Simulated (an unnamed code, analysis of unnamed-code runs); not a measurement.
**Core levels around Cd_Zn in Li2ZnCl4 (Fd-3m)**

Aim: core-level binding energies of the atoms next to Cd_Zn in Li2ZnCl4 (Fd-3m), against far atoms. Model: a cell of 56 host atoms with 1 Zn taken out and 1 Cd put in, relaxed beforehand.

Calculated with the unnamed code; plane-wave PAW DFT, PBEsol; single point of a charged defect supercell with a full core hole on one atom; PAW set soft_1.

## Step 1: The structure

The cell holds 56 atoms: 16 Li, 7 Zn, 1 Cd and 32 Cl. Its edges and angles: a = 10.232 Å, b = 10.232 Å, c = 10.232 Å, α = 90.0°, β = 90.0°, γ = 90.0°. It derives from Li2ZnCl4 (space group Fd-3m). Nearest the centre at fractional (0.250, 0.250, 0.250): Cd21 at 0.00 Å, Cl25 at 2.55 Å, Cl49 at 2.55 Å, Cl53 at 2.55 Å, Cl33 at 2.55 Å, Cl29 at 4.24 Å, Cl45 at 4.24 Å, Cl42 at 4.24 Å. The cell carries charge −1.

The cell's shortest repeat is 10.2 Å.

## Step 2: A core hole on one atom

The cell is charged (−1), so each hole is a run of its own, at one more unit of charge.

Contents of core.qm1_M1.Zn_a/input.yaml:

```yaml
crystal:
  lattice:
    - [10.23227833, 0.0, 0.0]
    - [0.0, 10.23227833, 0.0]
    - [0.0, 0.0, 10.23227833]
  atoms:
    - { symbol: Li, position: [0.37847177516, 0.37867914949, 0.62709426149] }
    - { symbol: Li, position: [0.37848489023, 0.87311071114, 0.12152364176] }
    - { symbol: Li, position: [0.87297316513, 0.37864999954, 0.12156740948] }
    - { symbol: Li, position: [0.87540520479, 0.87559355014, 0.62462381992] }
    - { symbol: Li, position: [0.37849179224, 0.12153943994, 0.87312950304] }
    - { symbol: Li, position: [0.37849013957, 0.62710120209, 0.37870406766] }
    - { symbol: Li, position: [0.87293637, 0.12153094274, 0.37868189983] }
    - { symbol: Li, position: [0.87542182471, 0.62462518507, 0.87562494997] }
    - { symbol: Li, position: [0.12133863007, 0.12157155795, 0.62707776551] }
    - { symbol: Li, position: [0.12134913948, 0.62705577316, 0.12156528909] }
    - { symbol: Li, position: [0.6268800085, 0.12154083013, 0.12155323013] }
    - { symbol: Li, position: [0.6244412543, 0.62461561438, 0.62465120309] }
    - { symbol: Li, position: [0.12133391592, 0.37866621852, 0.87321023062] }
    - { symbol: Li, position: [0.1213206055, 0.87314820349, 0.37868890234] }
    - { symbol: Li, position: [0.62688430398, 0.37870984336, 0.37873075327] }
    - { symbol: Li, position: [0.62445114992, 0.87560597318, 0.8756140134] }
    - { symbol: Zn, position: [0.00036570719, 0.00053574655, 0.00055674386] }
    - { symbol: Zn, position: [0.00036008121, 0.49969311112, 0.49971314703] }
    - { symbol: Zn, position: [0.49948629452, 0.00052547921, 0.49968667953] }
    - { symbol: Zn, position: [0.49950910058, 0.49967724107, 0.00055942223] }
    - { symbol: Cd, position: [0.24996080923, 0.25007991476, 0.25013374065] }
    - { symbol: Zn, position: [0.24989683196, 0.75010743778, 0.75012238729] }
    - { symbol: Zn, position: [0.74993536191, 0.25011357437, 0.75012685946] }
    - { symbol: Zn_a, position: [0.74992964366, 0.75010239661, 0.25010833884] }
    - { symbol: Cl, position: [0.39391879468, 0.10608309524, 0.10609191622] }
    - { symbol: Cl, position: [0.38057462119, 0.62306760545, 0.62309826602] }
    - { symbol: Cl, position: [0.87696427176, 0.11944573824, 0.62307482844] }
    - { symbol: Cl, position: [0.87696517298, 0.62303936916, 0.11945866912] }
    - { symbol: Cl, position: [0.3710252082, 0.3712340761, 0.87228349511] }
    - { symbol: Cl, position: [0.37102236255, 0.87224987685, 0.37123052335] }
    - { symbol: Cl, position: [0.87206363094, 0.37124017402, 0.37125583711] }
    - { symbol: Cl, position: [0.87166087202, 0.87183687079, 0.87185605129] }
    - { symbol: Cl, position: [0.39390781468, 0.39413302792, 0.39412857164] }
    - { symbol: Cl, position: [0.38058174658, 0.87714038232, 0.87715537461] }
    - { symbol: Cl, position: [0.87697083522, 0.38077482673, 0.87718871118] }
    - { symbol: Cl, position: [0.87695582544, 0.87715116205, 0.38078235238] }
    - { symbol: Cl, position: [0.37103044628, 0.12899622392, 0.62796381863] }
    - { symbol: Cl, position: [0.3710366571, 0.62795631251, 0.12901804911] }
    - { symbol: Cl, position: [0.87206209707, 0.1289810806, 0.12901260901] }
    - { symbol: Cl, position: [0.8716523734, 0.62837984674, 0.62841553552] }
    - { symbol: Cl, position: [0.12880700972, 0.37123063956, 0.62800492147] }
    - { symbol: Cl, position: [0.12880894112, 0.87223991945, 0.12901931046] }
    - { symbol: Cl, position: [0.62776401185, 0.37121421529, 0.12903452642] }
    - { symbol: Cl, position: [0.62818792581, 0.87183170067, 0.62840096943] }
    - { symbol: Cl, position: [0.12880398914, 0.1289951471, 0.87225238665] }
    - { symbol: Cl, position: [0.12879534664, 0.6279908643, 0.37124819249] }
    - { symbol: Cl, position: [0.62775866484, 0.12898674119, 0.37122395206] }
    - { symbol: Cl, position: [0.62819401773, 0.62837846638, 0.87186162283] }
    - { symbol: Cl, position: [0.10592338152, 0.39408888123, 0.10616870589] }
    - { symbol: Cl, position: [0.11925101942, 0.8771702957, 0.62307836797] }
    - { symbol: Cl, position: [0.62287274714, 0.38077184588, 0.62309466392] }
    - { symbol: Cl, position: [0.62288265404, 0.8771436425, 0.11945234403] }
    - { symbol: Cl, position: [0.10589439528, 0.10610849079, 0.39410816137] }
    - { symbol: Cl, position: [0.1192516348, 0.62305371348, 0.87718698985] }
    - { symbol: Cl, position: [0.62288624403, 0.11944317769, 0.87716645357] }
    - { symbol: Cl, position: [0.62289273211, 0.6230739031, 0.38079667899] }
basis:
  ecutwfc: 420
  xc_grid: 2
hamiltonian:
  xc: pbesol
  pseudopotentials:
    kind: paw
    core_hole: { Zn_a: "2p" }
    paw: { folder: soft_1 }
    xc_functional: pbe
kpoints:
  mp_grid: { grid: [1, 1, 1] }
magnetization:
  spin_polarized: true
  initial_magnetization: 1
  spin_locking: { lock_magnetization: hard }
scf:
  occupations: { method: fermi_dirac, width: 0.01 }
  max_iter: 80
output: {}
```

The run is started by

```sh
> dft run input.yaml --threads 4 --pin off --max-ram 7536MiB --backend cpu --events-out ev --progress --plain --runs-dir out
```

Numbers of over 12 decimals in the logs are rounded to 6 here.

Output:

```text
[... repeated set-up lines and file paths are left out, and long positions are rounded to six places ...]
Engine: dft, aarch64-unknown-linux-gnu
Pseudopotentials: kind: paw
Pseudopotential: Li, paw, valence charge 3, recommended cutoff 420 eV (normal), soft_1/Li.paw
Pseudopotential: Zn, paw, valence charge 12, recommended cutoff 420 eV (normal), soft_1/Zn.paw
Pseudopotential: Cd, paw, valence charge 20, recommended cutoff 420 eV (normal), soft_1/Cd.paw
Pseudopotential: Zn_a, paw, valence charge 13, recommended cutoff 420 eV (normal), soft_1/Zn.paw, 2p core hole on 1 atom (core spin parallel to the valence's): core energy change +1341.911691 eV an atom, in the total energy; scattering error 0.022 eV; [...]
Pseudopotential: Cl, paw, valence charge 7, recommended cutoff 420 eV (normal), soft_1/Cl.paw
Several datasets of one element share the cell: Zn, Zn_a
Functional definition: PBEsol
  exchange = pbesol_x
  correlation = pbesol_c
Crystal: 56 atoms, lattice volume = 1071.315 Å³
Basis set: ecut = 420 eV, 20863 PW (Γ), exchange–correlation on 144×144×144 points (8 copies of the dense FFT grid, shifted against one another)
Bands: 245, of which v1, the nominal top of the filled ones, is band 189 counted from 1 (188 counted from 0)
Symmetry: 1 space group operations
Space group: P1 (ITA 1), of the structure as read, at distance tolerance 1.0e-4 Å
Magnetic group: BNS 1.1 (UNI 1), of the structure as read, at distance tolerance 1.0e-4 Å
k-points: 1
Non-local potential: Li, projectors of the file, l = 0: 3, l = 1: 2, l = 2: 1
Non-local potential: Zn, projectors of the file, l = 0: 2, l = 1: 2, l = 2: 3, l = 3: 1
Non-local potential: Cd, projectors of the file, l = 0: 3, l = 1: 2, l = 2: 2, l = 3: 1
Non-local potential: Zn_a, projectors of the file, l = 0: 2, l = 1: 2, l = 2: 3, l = 3: 1
Non-local potential: Cl, projectors of the file, l = 0: 2, l = 1: 2, l = 2: 1
PAW form: soft (Blöchl's): semilocal exchange-correlation on the pseudo side does not see the compensation charge
PAW frozen core: Zn, regenerated for the run's functional, and the local potential with it (the file was generated under x = pbe(κ = 0.804, μ = 0.219515), c = pbe(β = 0.066725))
PAW frozen core: Cd, regenerated for the run's functional, and the local potential with it (the file was generated under x = pbe(κ = 0.804, μ = 0.219515), c = pbe(β = 0.066725))
PAW frozen core: Zn_a, regenerated for the run's functional, and the local potential with it (the file was generated under x = pbe(κ = 0.804, μ = 0.219515), c = pbe(β = 0.066725))
PAW frozen core: Cl, regenerated for the run's functional, and the local potential with it (the file was generated under x = pbe(κ = 0.804, μ = 0.219515), c = pbe(β = 0.066725))
PAW one-centre angular grid: Li, 110 points (default); XC on 64 Gauss nodes
PAW one-centre angular grid: Zn, 590 points (default); XC on 64 Gauss nodes
PAW one-centre angular grid: Cd, 590 points (default); XC on 64 Gauss nodes
PAW one-centre angular grid: Zn_a, 590 points (default); XC on its mesh's 2673 points in the sphere
PAW one-centre angular grid: Cl, 110 points (default); XC on 64 Gauss nodes
Initial density: superposition of atomic densities (chi_scale 0.1, normalization cell, long waves kept (reshape's long-wave potential 0.30 eV rms))
Starting moments: Σ|m| = 1 μB on 56 of 56 sites
Initial wavefunctions: pseudopotential atomic-orbital guess
Functional: x = pbesol(κ = 0.804, μ = 0.123457), c = pbesol(β = 0.046)
SCF iter   1: F=—  HF=-67423.237972 eV  |F-HF|=—  |Δ(HF+E_count)|=         —  Δρ=4.17e-2 (↑4.07e-2 ↓4.17e-2)  dr2=5.70e1  dr2_m=5.21e-2  M=1.000 μB ∫|m|=1.020 μB  β_m=0.30  ethr=3.10e-3  ⟨swp⟩=8.0  Hψ=2358  notcnv=0  defer=70
preconditioner: auto → Resta (q_TF=auto, 2.292 Å⁻¹)  ε∞=3.3  [insulator: Δε(μ)=1.490 eV  Ē_g=13.473 eV  σ=0.010 eV  W_gap=1.00  n_scr=202 (ndim 8)  ℏωp=20.5 eV  f_vac=0.000  D(μ)=0.00/eV (n_scr^D=0)  ε∞_Penn≈3.3]
spin=Collinear: Resta preconditioning applied to the charge; magnetization (m = ρ↑ − ρ↓) channel mixes plain (no charge-response kernel on spin).
SCF iter   2: F=—  HF=-67407.696209 eV  |F-HF|=—  |Δ(HF+E_count)|=    1.55e1  Δρ=1.99e-2 (↑1.90e-2 ↓1.99e-2)  dr2=1.50e1  dr2_m=1.83e-2  M=1.000 μB ∫|m|=1.022 μB  β_m=0.42  ethr=3.10e-3  ⟨swp⟩=3.0  Hψ=957  notcnv=0  defer=105
SCF iter   3: F=—  HF=-67402.712201 eV  |F-HF|=—  |Δ(HF+E_count)|=    4.98e0  Δρ=4.95e-3 (↑4.84e-3 ↓4.95e-3)  dr2=1.20e0  dr2_m=1.30e-2  M=1.000 μB ∫|m|=1.051 μB  β_m=0.54  ethr=3.10e-3  ⟨swp⟩=3.0  Hψ=871  notcnv=0  defer=103
SCF iter   4: F=—  HF=-67402.563017 eV  |F-HF|=—  |Δ(HF+E_count)|=   1.49e-1  Δρ=2.15e-3 (↑2.12e-3 ↓2.15e-3)  dr2=2.13e-1  dr2_m=4.48e-4  M=1.000 μB ∫|m|=1.061 μB  β_m=0.68  ethr=3.18e-4  ⟨swp⟩=4.0  Hψ=877  notcnv=0  defer=103
SCF iter   5: F=—  HF=-67402.644201 eV  |F-HF|=—  |Δ(HF+E_count)|=   8.12e-2  Δρ=9.98e-4 (↑9.98e-4 ↓8.77e-4)  dr2=3.85e-2  dr2_m=4.13e-4  M=1.000 μB ∫|m|=1.070 μB  β_m=0.77  ethr=5.64e-5  ⟨swp⟩=3.0  Hψ=831  notcnv=0  defer=103
SCF iter   6: F=—  HF=-67402.648349 eV  |F-HF|=—  |Δ(HF+E_count)|=   4.15e-3  Δρ=1.90e-4 (↑1.90e-4 ↓1.87e-4)  dr2=1.53e-3  dr2_m=5.37e-6  M=1.000 μB ∫|m|=1.073 μB  β_m=0.83  ethr=1.02e-5  ⟨swp⟩=4.0  Hψ=877  notcnv=0  defer=103
SCF iter   7: F=—  HF=-67402.649560 eV  |F-HF|=—  |Δ(HF+E_count)|=   1.21e-3  Δρ=1.18e-4 (↑1.18e-4 ↓1.15e-4)  dr2=5.10e-4  dr2_m=1.83e-6  M=1.000 μB ∫|m|=1.073 μB  β_m=0.78  ethr=4.07e-7  ⟨swp⟩=2.0  Hψ=734  notcnv=0  defer=103
SCF iter   8: F=—  HF=-67402.649632 eV  |F-HF|=—  |Δ(HF+E_count)|=   7.15e-5  Δρ=6.07e-5 (↑6.07e-5 ↓5.71e-5)  dr2=1.11e-4  dr2_m=1.06e-6  M=1.000 μB ∫|m|=1.073 μB  β_m=0.74  ethr=1.35e-7  ⟨swp⟩=2.0  Hψ=712  notcnv=0  defer=103
SCF iter   9: F=—  HF=-67402.649702 eV  |F-HF|=—  |Δ(HF+E_count)|=   7.06e-5  Δρ=1.66e-5 (↑1.66e-5 ↓1.60e-5)  dr2=8.31e-6  dr2_m=1.15e-7  M=1.000 μB ∫|m|=1.073 μB  β_m=0.71  ethr=2.95e-8  ⟨swp⟩=2.5  Hψ=731  notcnv=0  defer=103
SCF iter  10: F=—  HF=-67402.650592 eV  |F-HF|=—  |Δ(HF+E_count)|=   8.90e-4  Δρ=9.73e-6 (↑9.73e-6 ↓9.61e-6)  dr2=2.33e-6  dr2_m=1.80e-8  M=1.000 μB ∫|m|=1.073 μB  β_m=0.65  ethr=2.21e-9  ⟨swp⟩=2.0  Hψ=812  notcnv=0  defer=103
SCF iter  11: F=—  HF=-67402.650592 eV  |F-HF|=—  |Δ(HF+E_count)|=   3.13e-7  Δρ=2.55e-6 (↑2.55e-6 ↓2.30e-6)  dr2=2.92e-7  dr2_m=5.25e-9  M=1.000 μB ∫|m|=1.073 μB  β_m=0.76  ethr=6.17e-10  ⟨swp⟩=2.0  Hψ=724  notcnv=0  defer=103
SCF iter  12: F=-67402.650593 eV  HF=-67402.650593 eV  |F-HF|=5.97e-8  |Δ(HF+E_count)|=   3.85e-7  Δρ=1.59e-6 (↑1.56e-6 ↓1.59e-6)  dr2=6.66e-8  dr2_m=1.51e-10  M=1.000 μB ∫|m|=1.073 μB  ethr=2.65e-11  ⟨swp⟩=3.0  Hψ=1164  notcnv=0
SCF 1 converged in 12 iterations: F = -67402.650593 eV  dr2 = 6.66e-8
  greatest PAW one-centre occupation: 1.000 electrons in one spin orbital (limit 2), on the Cd atom at site 20 (counted from 0), in its partial waves of l = 0
SCF converged after 12 iterations
Stability checked in part: among states of this total moment the steps that led to this state did not find it unstable. No probe was made; neither looks for a lower state of another moment (fixed_total_moment; see scf.lower_state_search)
Magnetization: 1.0000 μB (189.0000 up, 188.0000 down)
Absolute magnetization: 1.0765 μB (∫|ρ↑−ρ↓|, with the PAW one-centre terms)
Spin contamination: 0.0010 ħ² per cell (⟨S²⟩ above its minimum at these occupations)
Per-site moments (μB) at R_I (Å): [(0.000691668, 0.987618), (0.00216508, 0.987639), (0.00216598, 0.987538), [... 53 left out ...]
Free energy (F): -67402.650593 eV
Harris-Foulkes:  -67402.650593 eV  (|F-HF|=5.97e-8)
Internal energy: -67402.650593 eV  (E = F + TS)
E sigma→0 (E₀):  -67402.650593 eV
Fermi energy:    5.737139 (↑ 6.116478, ↓ 4.116220) eV
--- Per-component energies (eV) ---
  E_band       = -2691.366603
  E_kinetic    = 6611.532185
  E_local      = -30495.948156  (includes V_loc(G=0)·N_el)
  E_nonlocal   = 6573.065167
  E_hartree    = 11457.067050
  E_xc         = -4247.359639
  E_vxc        = -4458.838187  (∫ρ·V_xc dr)
  E_paw        = -37854.912854  (= ΣΔE_a)
  E_vpaw       = -3835.352212  (= ΣTr[D̂ρ^β])
  E_aug_tail   = 0.006079  (compensation charges beyond the density's cutoff)
  E_ewald      = -20795.648042
  E_core_change = 1349.547617  (= ΣΔE_core)
  E_smearing   = -0.000000  (= −TS)
  E_closure    = -0.000000  (closes the sum)
  Σ components = -67402.650593   (vs F -67402.650593, Δ=0.00e0)
```

It took 16 s on 4 threads of Arm Neoverse V1, shared host; peak memory 1.8 GiB; 63 s of CPU time.

## Step 3: The other atoms

The same input with the label on another atom. Differences of total energies between atoms of one element are shifts of the binding energy; the hole's own image term cancels, but its interaction with the images of the charged defect depends on where it sits, and is left in.

| atom | shell | distance (Å) | shift from the farthest atom (eV) | time |
| --- | --- | --- | --- | --- |
| Cl25 | 2p | 2.55 | -0.54 | 16 s |
| Cl29 | 2p | 4.24 | +0.00 | 18 s |
| Cl34 | 2p | 5.56 | -0.12 | 17 s |
| Cl40 | 2p | 6.71 | +0.00 | 19 s |
| Zn17 | 2p | 4.42 | +0.15 | 18 s |
| Zn24 | 2p | 7.23 | +0.00 | 16 s |

## Step 4: Summary of results

```yaml
shift_of_cl_2p_on_cl25_2p6_a_from_the_centre: -0.54 eV
shift_of_zn_2p_on_zn17_4p4_a_from_the_centre: +0.15 eV
shift_of_cl_2p_on_cl34_5p6_a_from_the_centre: -0.12 eV
shift_of_cl_2p_on_cl29_4p2_a_from_the_centre: +0.00 eV
```

In words: The largest shift is -0.54 eV, on Cl25: a lower binding energy, as for an atom that has gained charge or whose hole is screened by the defect's electrons. Total-energy differences hold the final-state screening. The far atom is only some ångströms off, so it stands for the bulk roughly; holes see their images. Limits: sampling at the zone centre alone can move energies of charged and open-shell states by tenths of an eV or more in cells of this size; PBEsol makes the gap too small and tends to spread out bound carriers; spin–orbit coupling, which can matter with heavy atoms, is left out.

[Logs are printed without paths, hosts, clocks, repeated set-up lines and the standing remarks that a program may print on its own settings, such as how far it seeks lower states.]

[Hosts, paths, dates, database ids (printed as entryN), source tags and the programs' standing remarks are cut or masked in the printed files.]

[For some hosts the program warned that the k-mesh of the response run may be too coarse for force constants and the static dielectric constant; such warnings are not shown here.]
